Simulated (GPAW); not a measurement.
## CuO (Tenorite): optical spectrum from first principles

Aim: the dielectric function of CuO (Tenorite), and the optical constants that follow from it.

Method: DFT, PBE, plane-wave PAW (GPAW data sets), scalar-relativistic, RPA, optical limit, in GPAW 26.7.0.

Report form: the programs' logs are mostly left out.

**1. The starting structure**

It takes space group Cc (No. 9, monoclinic). Conventional cell: a = 4.689 Å, b = 3.427 Å, c = 5.132 Å, α = 90.00°, β = 99.65°, γ = 90.00°. Nearest to Cu lie 4 O at 1.91 to 2.02 Å. O has 4 Cu at 1.91 to 2.02 Å nearest. Farther neighbours and most contacts between anions are not listed.

Structure file:

```
Cu O
1.0
     2.34465   -1.71340    0.00000
     2.34465    1.71340    0.00000
    -0.86055    0.00000    5.05944
Cu O
2 2
Direct
  0.49680 0.00320 0.50000
  0.00320 0.49680 0.00000
  0.40560 0.57140 0.75370
  0.57140 0.40560 0.25370
```

**2. Ground state**

The self-consistent density comes first; it also tells whether there is a gap, which decides the occupations and the need for a Drude term.

This step: DFT, PBE, plane-wave PAW (GPAW data sets), scalar-relativistic, ground state (GPAW 26.7.0).

Input file gs.py:

```python
from ase import Atoms
from ase.dft.bandgap import bandgap
from gpaw import GPAW, PW, FermiDirac

atoms = Atoms(['Cu', 'Cu', 'O', 'O'],
              cell=[[2.344650000000, -1.713400000000, 0.000000000000],
                    [2.344650000000, 1.713400000000, 0.000000000000],
                    [-0.860554355200, 0.000000000000, 5.059436392700]],
              scaled_positions=[[0.496800000000, 0.003200000000, 0.500000000000],
                                [0.003200000000, 0.496800000000, 0.000000000000],
                                [0.405600000000, 0.571400000000, 0.753700000000],
                                [0.571400000000, 0.405600000000, 0.253700000000]],
              pbc=[True, True, True])
atoms.calc = GPAW(mode=PW(500), xc='PBE', kpts={'size': (8, 8, 5), 'gamma': True},
                  occupations=FermiDirac(0.05), maxiter=150, txt='gs.txt')
print('energy (eV)', atoms.get_potential_energy())
print('Fermi level (eV)', atoms.calc.get_fermi_level())
print('valence electrons', atoms.calc.get_number_of_electrons())
print('gap (eV)', bandgap(atoms.calc, output=None)[0])
print('direct gap (eV)', bandgap(atoms.calc, direct=True, output=None)[0])
atoms.calc.write('gs.gpw')
```

Launch:

```bash
$ OMP_NUM_THREADS=1 python gs.py
```

Elapsed: 74 s, on 1 thread of Arm Neoverse V2, shared host; peak memory 0.24 GiB.

This run has no spin polarisation, although Cu can carry a moment.

Read-outs, printed or worked out from the files:

```
energy       : -18.82 eV
Fermi energy : 6.518 eV
electrons    : 34
```

There are states at the Fermi level within the smearing, so the occupations stay smeared and the carriers get a Drude term.

**3. Bands for the response**

The response needs many more empty bands than the density does.

This step: DFT, PBE, plane-wave PAW (GPAW data sets), scalar-relativistic, bands at fixed density (GPAW 26.7.0).

Input file nscf.py:

```python
from ase.dft.bandgap import bandgap
from gpaw import GPAW, FermiDirac

calc = GPAW('gs.gpw').fixed_density(kpts={'size': (11, 11, 6), 'gamma': True}, nbands=45, convergence={'bands': 39},
                                    occupations=FermiDirac(0.05), txt='nscf.txt')
print('gap (eV)', bandgap(calc, output=None)[0])
print('direct gap (eV)', bandgap(calc, direct=True, output=None)[0])
print('top band over the Fermi level (eV)', min(calc.get_eigenvalues(kpt=k)[38] for k in range(len(calc.get_ibz_k_points()))) - calc.get_fermi_level())
calc.write('full.gpw', mode='all')
```

Launch:

```bash
$ OMP_NUM_THREADS=1 python nscf.py
```

It took 4.8 min on 1 thread; peak memory 0.53 GiB.

**4. Dielectric function, RPA**

Local fields let the induced charge screen the field inside the cell, which as a rule lowers ε, most along directions where the density is uneven.

This step: DFT, PBE, plane-wave PAW (GPAW data sets), scalar-relativistic, RPA, optical limit (GPAW 26.7.0).

Input file df.py:

```python
from gpaw.response.df import DielectricFunction

df = DielectricFunction('full.gpw', frequencies={'type': 'nonlinear', 'domega0': 0.03, 'omega2': 8},
                        ecut=60,
                        eta=0.15,
                        nbands=39,
                        rate=0.1,
                        txt='df.txt')
for direction in ['x', 'y', 'z']:
    df.get_dielectric_function(xc='RPA', direction=direction, filename=f'df_{direction}.csv')
```

Launch:

```bash
$ OMP_NUM_THREADS=1 python df.py
```

It took 34 s on 1 thread; peak memory 0.29 GiB.

Some rows of df_x.csv (energy; Re and Im without local fields; Re and Im with them):

```text
0.000000, 1773.653111, -0.000000, 1772.899239, -0.000000
0.555532, -52.424225, 63.137885, -52.489689, 62.796457
1.143969, -17.306652, 10.706055, -17.383042, 10.635359
1.768324, -3.783006, 6.682907, -3.899149, 6.604975
2.431988, -2.684037, 4.226256, -2.788487, 4.225018
3.138794, -0.499812, 1.782873, -0.666478, 1.774999
3.893091, 2.291170, 1.290488, 2.085304, 1.253302
4.699832, 3.752349, 2.717792, 3.464206, 2.594736
5.564682, 2.922917, 4.073865, 2.729538, 3.828840
6.494155, 1.780622, 4.397782, 1.867729, 3.962217
7.495775, 0.389436, 2.888915, 0.421918, 2.952999
8.578281, 0.660112, 2.188904, 0.531553, 2.230057
9.751884, 1.114424, 1.599099, 0.949812, 1.519779
11.028587, 1.525887, 2.217384, 1.356035, 1.935261
12.422601, 1.199568, 2.168120, 1.155787, 1.921694
13.950874, 0.845817, 2.476606, 0.913083, 2.226871
15.633783, 0.144109, 1.874223, 0.237437, 1.766262
17.496047, 0.161364, 1.270837, 0.228021, 1.174703
19.567954, 0.085228, 1.213503, 0.366082, 1.076147
```

Sum at mesh points, not converged in k. The Im ε by photon energy; read off at these points:

| photon energy (eV) | E ∥ x | E ∥ y | E ∥ z |
| --- | --- | --- | --- |
| 0.50 | 76.2 | 21.9 | 56.0 |
| 1.00 | 15.9 | 8.68 | 11.7 |
| 1.50 | 6.57 | 4.37 | 8.91 |
| 1.84 | 6.64 | 5.89 | 12.8 |
| 2.00 | 6.78 | 5.92 | 12.2 |
| 2.50 | 3.91 | 4.20 | 7.43 |
| 3.00 | 2.27 | 2.85 | 4.78 |
| 3.50 | 1.24 | 1.27 | 2.37 |
| 4.00 | 1.41 | 1.66 | 2.26 |
| 4.50 | 2.22 | 3.50 | 3.66 |
| 5.00 | 3.33 | 4.36 | 3.28 |
| 5.50 | 3.83 | 4.39 | 3.00 |
| 5.87 | 4.34 | 4.88 | 2.96 |
| 6.00 | 4.10 | 4.85 | 2.91 |
| 6.50 | 3.97 | 4.96 | 3.25 |
| 6.66 | 4.25 | 5.03 | 3.58 |
| 6.71 | 4.30 | 4.97 | 3.67 |
| 7.00 | 3.93 | 3.80 | 3.53 |
| 7.50 | 2.95 | 2.87 | 2.75 |
| 8.00 | 2.61 | 2.67 | 2.44 |
| 8.50 | 2.27 | 2.03 | 1.55 |
| 9.00 | 1.98 | 1.55 | 1.33 |
| 9.50 | 1.64 | 1.81 | 1.32 |
| 10.00 | 1.54 | 2.08 | 1.66 |
| 10.50 | 1.72 | 2.35 | 2.48 |
| 11.00 | 1.93 | 2.63 | 2.88 |
| 11.50 | 2.16 | 2.48 | 2.80 |
| 12.00 | 1.95 | 2.14 | 2.50 |
| 12.50 | 1.97 | 1.82 | 1.97 |
| 13.00 | 2.06 | 1.82 | 1.70 |
| 13.50 | 1.92 | 1.51 | 1.47 |
| 14.00 | 2.25 | 1.66 | 1.49 |
| 14.50 | 2.08 | 1.59 | 1.52 |
| 15.00 | 2.07 | 1.71 | 1.47 |
| 15.50 | 1.78 | 1.65 | 1.56 |
| 16.00 | 1.63 | 1.48 | 1.41 |
| 16.50 | 1.47 | 1.33 | 1.35 |
| 17.00 | 1.33 | 1.25 | 1.42 |
| 17.50 | 1.17 | 1.16 | 1.38 |
| 18.00 | 1.16 | 1.09 | 1.37 |
| 18.50 | 1.10 | 1.10 | 1.31 |
| 19.00 | 1.05 | 1.11 | 1.33 |
| 19.50 | 1.07 | 1.04 | 1.25 |
| 20.00 | 1.05 | 0.910 | 1.16 |
| 20.50 | 0.898 | 0.805 | 1.04 |
| 21.00 | 0.887 | 0.756 | 0.965 |
| 21.50 | 0.754 | 0.697 | 0.836 |

Values under 1 per cm are given as 1; sum at mesh points, not converged in k. Absorption coefficient against photon energy:

| photon energy (eV) | E ∥ x (1/cm) | E ∥ y (1/cm) | E ∥ z (1/cm) |
| --- | --- | --- | --- |
| 1.01 | 5.1e5 | 2.4e5 | 4.2e5 |
| 1.99 | 4.7e5 | 2.8e5 | 5.3e5 |
| 3.02 | 4.1e5 | 2.7e5 | 5.9e5 |
| 3.98 | 1.8e5 | 1.5e5 | 3.1e5 |
| 4.98 | 4.2e5 | 5.1e5 | 5.6e5 |
| 6.02 | 7.0e5 | 7.5e5 | 5.8e5 |
| 6.99 | 9.1e5 | 9.7e5 | 8.6e5 |
| 8.03 | 8.3e5 | 8.7e5 | 8.5e5 |
| 9.02 | 7.8e5 | 5.9e5 | 5.3e5 |
| 10.03 | 6.3e5 | 7.4e5 | 5.6e5 |
| 11.03 | 7.9e5 | 1.1e6 | 1.1e6 |
| 12.02 | 9.5e5 | 1.1e6 | 1.3e6 |
| 13.00 | 1.1e6 | 1.1e6 | 1.1e6 |
| 14.04 | 1.3e6 | 1.1e6 | 1.0e6 |
| 14.96 | 1.4e6 | 1.1e6 | 1.0e6 |
| 16.03 | 1.4e6 | 1.3e6 | 1.1e6 |
| 16.96 | 1.3e6 | 1.2e6 | 1.2e6 |
| 18.05 | 1.2e6 | 1.1e6 | 1.3e6 |
| 18.97 | 1.2e6 | 1.2e6 | 1.4e6 |
| 20.06 | 1.3e6 | 1.2e6 | 1.4e6 |
| 20.95 | 1.2e6 | 1.0e6 | 1.3e6 |

Sum at mesh points, not converged in k. Reflectivity at normal incidence against photon energy; read off at these points:

| photon energy (eV) | E ∥ x (%) | E ∥ y (%) | E ∥ z (%) |
| --- | --- | --- | --- |
| 0.50 | 83.2 | 60.7 | 86.5 |
| 1.00 | 80.4 | 47.0 | 75.8 |
| 1.50 | 62.1 | 21.4 | 39.6 |
| 2.00 | 48.9 | 27.4 | 48.6 |
| 2.24 | 50.3 | 24.3 | 51.2 |
| 2.50 | 46.5 | 22.0 | 49.7 |
| 3.00 | 36.7 | 15.3 | 43.8 |
| 3.50 | 7.44 | 8.39 | 33.9 |
| 4.00 | 8.05 | 15.4 | 12.1 |
| 4.50 | 12.9 | 20.4 | 20.0 |
| 5.00 | 17.4 | 21.4 | 19.5 |
| 5.50 | 19.3 | 21.5 | 17.2 |
| 6.00 | 21.4 | 23.7 | 16.2 |
| 6.50 | 20.7 | 25.5 | 17.6 |
| 6.82 | 23.7 | 28.3 | 21.6 |
| 7.00 | 23.8 | 26.4 | 22.5 |
| 7.50 | 20.8 | 19.7 | 19.9 |
| 8.00 | 18.2 | 19.6 | 19.4 |
| 8.50 | 16.6 | 15.2 | 13.8 |
| 9.00 | 14.1 | 9.04 | 7.28 |
| 9.50 | 11.0 | 9.41 | 6.26 |
| 10.00 | 8.15 | 11.1 | 8.53 |
| 10.50 | 9.06 | 12.8 | 13.0 |
| 11.00 | 10.4 | 15.6 | 16.9 |
| 11.50 | 12.3 | 16.4 | 16.8 |
| 12.00 | 12.0 | 16.1 | 20.4 |
| 12.50 | 11.2 | 13.9 | 18.0 |
| 13.00 | 12.5 | 13.2 | 13.9 |
| 13.50 | 11.7 | 11.0 | 12.0 |
| 14.00 | 14.3 | 11.5 | 10.6 |
| 14.50 | 15.7 | 10.6 | 11.0 |
| 15.00 | 16.7 | 11.6 | 9.95 |
| 15.25 | 17.0 | 13.3 | 10.9 |
| 15.50 | 16.2 | 13.3 | 12.0 |
| 16.00 | 16.8 | 13.9 | 10.8 |
| 16.50 | 16.0 | 12.8 | 10.2 |
| 17.00 | 15.1 | 11.1 | 10.1 |
| 17.50 | 13.1 | 10.9 | 10.9 |
| 18.00 | 12.0 | 9.74 | 10.9 |
| 18.50 | 11.8 | 9.82 | 10.8 |
| 19.00 | 10.9 | 9.58 | 12.3 |
| 19.50 | 10.3 | 10.9 | 12.4 |
| 20.00 | 12.3 | 11.0 | 12.7 |
| 20.50 | 11.3 | 8.78 | 13.0 |
| 21.00 | 11.2 | 7.86 | 12.2 |
| 21.50 | 10.8 | 6.51 | 11.6 |

Sum at mesh points, not converged in k. The Im ε, E ∥ x by photon energy; read off at these points:

| photon energy (eV) | without local fields | with local fields |
| --- | --- | --- |
| 0.50 | 76.6 | 76.2 |
| 1.00 | 16.0 | 15.9 |
| 1.50 | 6.63 | 6.57 |
| 2.00 | 6.85 | 6.78 |
| 2.50 | 3.90 | 3.91 |
| 3.00 | 2.27 | 2.27 |
| 3.50 | 1.26 | 1.24 |
| 4.00 | 1.46 | 1.41 |
| 4.50 | 2.28 | 2.22 |
| 5.00 | 3.52 | 3.33 |
| 5.50 | 4.07 | 3.83 |
| 5.87 | 4.64 | 4.34 |
| 6.00 | 4.39 | 4.10 |
| 6.50 | 4.41 | 3.97 |
| 6.66 | 4.60 | 4.25 |
| 7.00 | 3.96 | 3.93 |
| 7.50 | 2.89 | 2.95 |
| 8.00 | 2.57 | 2.61 |
| 8.50 | 2.23 | 2.27 |
| 9.00 | 1.99 | 1.98 |
| 9.50 | 1.72 | 1.64 |
| 10.00 | 1.63 | 1.54 |
| 10.50 | 1.86 | 1.72 |
| 11.00 | 2.21 | 1.93 |
| 11.50 | 2.46 | 2.16 |
| 12.00 | 2.18 | 1.95 |
| 12.50 | 2.23 | 1.97 |
| 13.00 | 2.30 | 2.06 |
| 13.50 | 2.10 | 1.92 |
| 14.00 | 2.49 | 2.25 |
| 14.50 | 2.24 | 2.08 |
| 15.00 | 2.20 | 2.07 |
| 15.50 | 1.89 | 1.78 |
| 16.00 | 1.73 | 1.63 |
| 16.50 | 1.58 | 1.47 |
| 17.00 | 1.43 | 1.33 |
| 17.50 | 1.27 | 1.17 |
| 18.00 | 1.27 | 1.16 |
| 18.50 | 1.22 | 1.10 |
| 19.00 | 1.25 | 1.05 |
| 19.50 | 1.23 | 1.07 |
| 20.00 | 1.03 | 1.05 |
| 20.50 | 0.891 | 0.898 |
| 21.00 | 0.881 | 0.887 |
| 21.50 | 0.738 | 0.754 |

The loss function −Im 1/ε at q → 0 has structure finer than the step of the table below, so its rows give means over 0.5 eV, whole bins alone (the curve runs from 0.305 to 21.9 eV). Peaks (eV: height): E ∥ x 3.34: 0.714, 9.48: 0.515; E ∥ y 3.18: 0.278, 8.83: 0.504, 20.19: 1.06; E ∥ z 3.72: 0.514, 8.58: 0.630, 21.62: 1.12.

Sum at mesh points, not converged in k. Loss function −Im 1/ε at q → 0 against energy loss; means over each step:

| energy loss (eV) | E ∥ x | E ∥ y | E ∥ z |
| --- | --- | --- | --- |
| 1.0 | 0.0210 | 0.119 | 0.0366 |
| 1.5 | 0.0741 | 0.158 | 0.102 |
| 2.0 | 0.121 | 0.147 | 0.0812 |
| 2.5 | 0.184 | 0.204 | 0.112 |
| 3.0 | 0.384 | 0.259 | 0.171 |
| 3.5 | 0.542 | 0.154 | 0.363 |
| 4.0 | 0.198 | 0.0704 | 0.319 |
| 4.5 | 0.146 | 0.0929 | 0.231 |
| 5.0 | 0.154 | 0.134 | 0.277 |
| 5.5 | 0.168 | 0.144 | 0.283 |
| 6.0 | 0.200 | 0.165 | 0.272 |
| 6.5 | 0.208 | 0.184 | 0.247 |
| 7.0 | 0.247 | 0.260 | 0.278 |
| 7.5 | 0.322 | 0.327 | 0.353 |
| 8.0 | 0.365 | 0.366 | 0.418 |
| 8.5 | 0.415 | 0.464 | 0.591 |
| 9.0 | 0.462 | 0.456 | 0.497 |
| 9.5 | 0.499 | 0.336 | 0.330 |
| 10.0 | 0.414 | 0.308 | 0.249 |
| 10.5 | 0.365 | 0.304 | 0.236 |
| 11.0 | 0.343 | 0.325 | 0.295 |
| 11.5 | 0.351 | 0.372 | 0.318 |
| 12.0 | 0.408 | 0.444 | 0.395 |
| 12.5 | 0.383 | 0.503 | 0.504 |
| 13.0 | 0.396 | 0.508 | 0.560 |
| 13.5 | 0.410 | 0.558 | 0.603 |
| 14.0 | 0.392 | 0.529 | 0.573 |
| 14.5 | 0.447 | 0.527 | 0.567 |
| 15.0 | 0.475 | 0.506 | 0.560 |
| 15.5 | 0.547 | 0.559 | 0.576 |
| 16.0 | 0.609 | 0.644 | 0.619 |
| 16.5 | 0.676 | 0.716 | 0.624 |
| 17.0 | 0.747 | 0.734 | 0.596 |
| 17.5 | 0.816 | 0.777 | 0.634 |
| 18.0 | 0.815 | 0.794 | 0.650 |
| 18.5 | 0.851 | 0.793 | 0.674 |
| 19.0 | 0.862 | 0.787 | 0.698 |
| 19.5 | 0.841 | 0.873 | 0.754 |
| 20.0 | 0.908 | 1.00 | 0.824 |
| 20.5 | 1.02 | 1.04 | 0.919 |
| 21.0 | 1.06 | 1.04 | 0.987 |
| 21.5 | 1.19 | 1.01 | 1.10 |

Optical constants at common wavelengths, from n + ik = √ε:

| wavelength (nm) | n x | k x | R (%) x | 1/α x | n y | k y | R (%) y | 1/α y |
| --- | --- | --- | --- | --- | --- | --- | --- | --- |
| 1550 | 2.25 | 6.218 | 81.7 | 20 nm | 2.30 | 2.872 | 51.9 | 43 nm |
| 1064 | 1.18 | 4.238 | 79.2 | 20 nm | 1.59 | 1.786 | 35.7 | 47 nm |
| 800 | 1.26 | 2.680 | 58.9 | 24 nm | 2.17 | 1.061 | 22.3 | 60 nm |
| 532 | 1.13 | 2.109 | 49.6 | 20 nm | 1.86 | 1.240 | 23.4 | 34 nm |
| 450 | 0.98 | 1.629 | 40.4 | 22 nm | 1.66 | 1.050 | 18.8 | 34 nm |
| 365 | 0.95 | 0.695 | 11.4 | 42 nm | 1.60 | 0.464 | 8.2 | 63 nm |
| 248 | 1.98 | 0.840 | 17.4 | 24 nm | 2.15 | 1.015 | 21.5 | 19 nm |

In reflection the computed colour is faintly yellow-green: x = 0.324, y = 0.348, luminous reflectivity 41 %.

**5. Results**

**Reading.** At this level (PBE, RPA) CuO is a metal. The mesh is too coarse to trust the carriers' weight, the reflectivity or the colour to better than tens of per cent. In reflection the computed colour is faintly yellow-green: x = 0.324, y = 0.348, luminous reflectivity 41 %. The carriers' damping of 0.1 eV is typed, not computed; it shapes the response at the lowest energies. The run has no spin polarisation; magnetic order or correlation, untested here, could change the spectrum. In this version of GPAW the matrix elements of the optical limit are incomplete, which can lower ε − 1 by up to a tenth where first-row anions or d states rule, and shift it by more in d metals. GPAW's carrier term has the form −ωp²/(ω + i·rate)², which damps like twice the rate and fails at low energy, so the curves leave the lowest energies out. The sum runs over mesh points 0.21 Å⁻¹ apart with no interpolation, so peaks are partly noise of the mesh, and the Drude plasma energy, a sum over the Fermi surface, isn't converged.

[Machine, clock and banner lines and Python warnings are left out of the logs.]

[Logs are printed without paths, hosts, clocks, repeated set-up lines and the standing remarks that a program may print on its own settings, such as how far it seeks lower states.]

[Hosts, paths, dates, database ids (printed as entryN), source tags and the programs' standing remarks are cut or masked in the printed files.]
